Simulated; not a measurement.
# Sn (I4_1/amd, 2 atoms in the cell): cost and accuracy of phonon frequencies, part 3 of 3

Which level is worth its cost for the vibrations of Sn (I4_1/amd, 2 atoms in the cell)?

DFT PBEsol, scalar-relativistic, plane waves, PAW; PAW set soft_1 (the session's first sound run).

So far, highest optical mode at the zone centre (no LO-TO term) (cm⁻¹): step 4 (phonons at this level, cutoff 420 eV, level PBEsol, PAW …) 132; step 6 (LDA, PAW; PAW set soft_1, cell volume -2.7 %) 135; step 8 (PBE, PAW; PAW set soft_1, cell volume +5.7 %) 121; step 10 (PBE+D3(BJ), PAW; PAW set soft_1, cell volume +1.2 %) 134.

**11. Relaxation at the next level, cutoff 500 eV, level r2SCAN, PAW; PAW set soft 1**

The meta-GGA r2SCAN uses the kinetic energy density and often gives cells nearer experiment than a GGA. The cell is relaxed at this level first, starting from the base cell; the level goes from PBEsol, PAW; PAW set soft_1 to r2SCAN, PAW; PAW set soft_1, with a cutoff of 500 eV.

This step: DFT r2SCAN, scalar-relativistic, plane waves, PAW; PAW set soft_1.

File input.yaml:

```yaml
crystal:
  lattice:
    - [-2.9205793913, 2.9205793913, 1.5751889776]
    - [2.9205793913, -2.9205793913, 1.5751889776]
    - [2.9205793913, 2.9205793913, -1.5751889776]
  atoms:
    - { symbol: Sn, position: [0.75, 0.25, 0.5] }
    - { symbol: Sn, position: [0.0, 0.0, 0.0] }
kpoints:
  mp_grid: { grid: [16, 16, 16] }
hamiltonian:
  xc: r2scan
  pseudopotentials: { kind: paw, paw: { folder: soft_1 } }
scf:
  occupations: { method: methfessel_paxton, width: 0.2 }
output:
  forces: true
  stress: true
  eigenvalues: true
  write_density: true
  write_potential: true
  elf: true
  volumetric_format: npy
relax:
  adjacent_minimum: "off"
  f_tol: 0.001
  max_steps: 60
  cell: { stress_tol: 0.01 }
```

Launch:

```bash
$ dft run input.yaml --threads 4 --pin off --max-ram 16384MiB --backend cpu --events-out ev --progress --plain --runs-dir out
```

Numbers of over 12 decimals in the logs are rounded to 6 here.

What it wrote:

```text
[...]
Crystal: 2 atoms, lattice volume = 53.744 Å³
Basis set: ecut = 500 eV, 1349 PW (Γ), exchange–correlation on 144×144×144 points (64 copies of the dense FFT grid, shifted against one another)
Bands: 18, of which v1, the nominal top of the filled ones, is band 14 counted from 1 (13 counted from 0)
Symmetry: 16 space group operations
[...]
k-points: 349 of 4096
[...]
k-point 348: bands = [... 10 lower, 2.6303, 2.6303, 5.5463, 5.5463, 15.9218, 15.9218, 20.1659, 20.1659]
--- Relaxed structure (4 steps of the walk, 4 accepted, 1 SCFs on fresh bases) ---
[...]
cell:  # Å, volume = 55.1851 Å³
    - [-2.943864, 2.943864, 1.591938]
    - [2.943864, -2.943864, 1.591938]
    - [2.943864, 2.943864, -1.591938]
  atoms:
    - { symbol: Sn, position: [0.75, 0.250000, 0.5] }
    - { symbol: Sn, position: [0, 0, 0] }
[key lines of the parts left out:]
SCF converged after 6 iterations
Free energy (F): -12077.163005 eV
Fermi energy:    10.508208 eV
P = ⅓ Tr σ = -0.0019 GPa (-0.019 kbar)
```

It took 65 s on 4 threads of Arm Neoverse V1, shared host; peak memory 0.85 GiB; 4.2 min of CPU time.

Step by step:

| step | energy less that of the first step (eV) | largest force component (eV/Å) | pressure (GPa) | volume (Å³) |
| --- | --- | --- | --- | --- |
| 1 | 0.0000 | 0.0000 | 1.52 | 53.74 |
| 2 | -0.0050 | 0.0000 | -0.69 | 55.92 |
| 3 | -0.0067 | 0.0000 | -0.04 | 55.22 |
| 4 | -0.0067 | 0.0000 | 0.00 | 55.19 |
| 5* | -0.0067 | 0.0000 | 0.00 | 55.19 |

Relaxation steps marked * repeat the geometry before them on a plane-wave basis chosen anew for their cell, so energy and pressure can jump there.

The run keeps the 16 symmetry operations that it works with, so distortions that break them were not tested.

| conventional cell, symmetrised | before | after | change |
| --- | --- | --- | --- |
| a (Å) | 5.841 | 5.888 | +0.8 % |
| b (Å) | 5.841 | 5.888 | +0.8 % |
| c (Å) | 3.150 | 3.184 | +1.1 % |
| volume (Å³/atom) | 26.87 | 27.59 | +2.7 % |

The relaxed structure:

```xyz
2
Lattice="-2.9439 2.9439 1.5919 2.9439 -2.9439 1.5919 2.9439 2.9439 -1.5919" Properties=species:S:1:pos:R:3 pbc="T T T"
Sn    0.0000    2.9439    0.7960
Sn    0.0000    0.0000    0.0000
```

The volume is 27.59 Å³/atom, +2.7 % against the base level.

The cell grew by 2.7 % in volume.

**12. Phonons at this level, cutoff 500 eV, level r2SCAN, PAW; PAW set soft 1**

Phonons at this level's own cell.

input.yaml, the sections that differ from step 11:

```yaml
crystal:
  lattice:
    - [-2.9438638964, 2.9438638964, 1.5919381622]
    - [2.9438638964, -2.9438638964, 1.5919381622]
    - [2.9438638964, 2.9438638964, -1.5919381622]
  atoms:
    - { symbol: Sn, position: [0.75, 0.25, 0.5] }
    - { symbol: Sn, position: [0.0, 0.0, 0.0] }
output:
  eigenvalues: true
phonons:
  method: dfpt
# kpoints, hamiltonian, scf: as in step 11
# relax: removed
```

What it wrote:

```text
[...]
Crystal: 2 atoms, lattice volume = 55.185 Å³
Basis set: ecut = 500 eV, 1389 PW (Γ), exchange–correlation on 180×180×180 points (125 copies of the dense FFT grid, shifted against one another)
Bands: 18, of which v1, the nominal top of the filled ones, is band 14 counted from 1 (13 counted from 0)
Symmetry: 16 space group operations
k-points: 1098 of 4096 (irreducible under 2 space group operations, time reversal used)
[...]
k-point 1: bands = [... 10 lower, -1.0083, 6.3541, 8.3940, 8.6512, 14.0101, 16.4903, 16.6912, 17.7673]
  k-point 2: bands = [... 10 lower, -0.8993, 5.6328, 8.5239, 9.1941, 14.4869, 15.7259, 16.1787, 17.6378]
  k-point 1097: bands = [... 10 lower, 2.6303, 2.6303, 5.5463, 5.5463, 15.9218, 15.9218, 20.1659, 20.1659]
[...]
ASR residual: 4.940e-5 → 0.000e0 eV/Å²; symmetrization residual: 6.882e-9 eV/Å²
  ASR residual per site (eV/Å²): 4.94e-5 4.94e-5
  Γ frequencies (cm⁻¹): 0.00 0.00 0.00 48.92 125.19 125.19
[...]
[key lines of the parts left out:]
SCF converged after 10 iterations
Free energy (F): -12077.163005 eV
Fermi energy:    10.508208 eV
```

Wall time 7.1 min (4 threads); peak memory 4.6 GiB.

The highest optical mode at the zone centre (no LO-TO term) is 125.2 cm⁻¹, -6.9 cm⁻¹ against the base run, at a volume +2.7 % from the base. Acoustic zeros apart, the lowest mode solved is real, 48.9 cm⁻¹.

**13. The series together**

Times are for 4 threads of Arm Neoverse V1, shared host. Results by setting:

| no. | level | highest optical mode at the zone centre (no LO-TO term) (cm⁻¹) | volume per atom (Å³) | lowest optical zone-centre mode (cm⁻¹) | time | memory (GiB) |
| --- | --- | --- | --- | --- | --- | --- |
| 1 | PBEsol, PAW; PAW set soft_1 | 132.1 | 26.87 | 45.61 | 47 s | 1.8 |
| 2 | LDA, PAW; PAW set soft_1 | 134.5 | 26.16 | 47.16 | 48 s | 1.8 |
| 3 | PBE, PAW; PAW set soft_1 | 121.1 | 28.40 | 42.93 | 54 s | 1.9 |
| 4 | PBE+D3(BJ), PAW; PAW set soft_1 | 133.6 | 27.19 | 45.34 | 51 s | 1.9 |
| 5 | r2SCAN, PAW; PAW set soft_1 | 125.2 | 27.59 | 48.92 | 7.1 min | 4.6 |

**14. The ladder**

All rungs together, with their cost.

Cost is the CPU time of the rung's last relaxation and its phonon run. Ladder, by row:

| level | volume (Å³/atom) | gap on mesh (eV) | highest optical mode at Γ (cm⁻¹) | lowest solved mode, acoustic zeros apart (cm⁻¹) | highest frequency (cm⁻¹) | zero-point energy (eV/cell) | mean ε∞ | core-minutes |
| --- | --- | --- | --- | --- | --- | --- | --- | --- |
| PBEsol, PAW; PAW set soft_1 | 26.87 | 0 | 132.1 | 45.6 | – | – | – | 4.4 |
| LDA, PAW; PAW set soft_1 | 26.16 | 0 | 134.5 | 47.2 | – | – | – | 4.5 |
| PBE, PAW; PAW set soft_1 | 28.4 | 0 | 121.1 | 42.9 | – | – | – | 5.1 |
| PBE+D3(BJ), PAW; PAW set soft_1 | 27.19 | 0 | 133.6 | 45.3 | – | – | – | 4.8 |
| r2SCAN, PAW; PAW set soft_1 | 27.59 | 0 | 125.2 | 48.9 | – | – | – | 31.7 |

**15. Summary of results**

- highest optical mode at the zone centre (no LO-TO term), PBEsol, PAW; PAW set soft_1: 132 cm⁻¹
- highest optical mode at the zone centre (no LO-TO term), LDA, PAW; PAW set soft_1: 135 cm⁻¹
- highest optical mode at the zone centre (no LO-TO term), PBE, PAW; PAW set soft_1: 121 cm⁻¹
- highest optical mode at the zone centre (no LO-TO term), PBE+D3(BJ), PAW; PAW set soft_1: 134 cm⁻¹
- highest optical mode at the zone centre (no LO-TO term), r2SCAN, PAW; PAW set soft_1: 125 cm⁻¹

**Reading.** No cheaper rung comes within 2 % of the dearest one (r2SCAN, PAW; PAW set soft_1, 125 cm⁻¹) in this frequency. Cost alone does not say which rung is right; that takes a measurement or a higher method. Across the rungs the highest optical mode at the zone centre (no LO-TO term) spans 121 cm⁻¹ (PBE, PAW; PAW set soft_1) to 135 cm⁻¹ (LDA, PAW; PAW set soft_1), a spread of 10.2 % of the base value, while the cell spans 26.16 (LDA, PAW; PAW set soft_1) to 28.40 Å³/atom (PBE, PAW; PAW set soft_1). The phonon runs cost from 2.9 min (PBEsol, PAW; PAW set soft_1) to 27 min (r2SCAN, PAW; PAW set soft_1) of CPU time. The lowest optical mode at Γ spans 43 cm⁻¹ (PBE, PAW; PAW set soft_1) to 49 cm⁻¹ (r2SCAN, PAW; PAW set soft_1). With no gap, or one that is small against the smearing, the frequencies hang on the k mesh and the smearing, most of all near Kohn anomalies. Spin-orbit coupling is left out, which can matter for the heavy elements here. The PAW files were made for PBE and serve the other functionals too. In the phonons the program treats the change of the C6 weights of the dispersion term with coordination only in part. These are harmonic frequencies at zero temperature: anharmonic shifts, linewidths and thermal expansion are left out.

[Logs are printed without paths, hosts, clocks, repeated set-up lines and the standing remarks that a program may print on its own settings, such as how far it seeks lower states.]

[Hosts, paths, dates, database ids (printed as entryN), source tags and the programs' standing remarks are cut or masked in the printed files.]
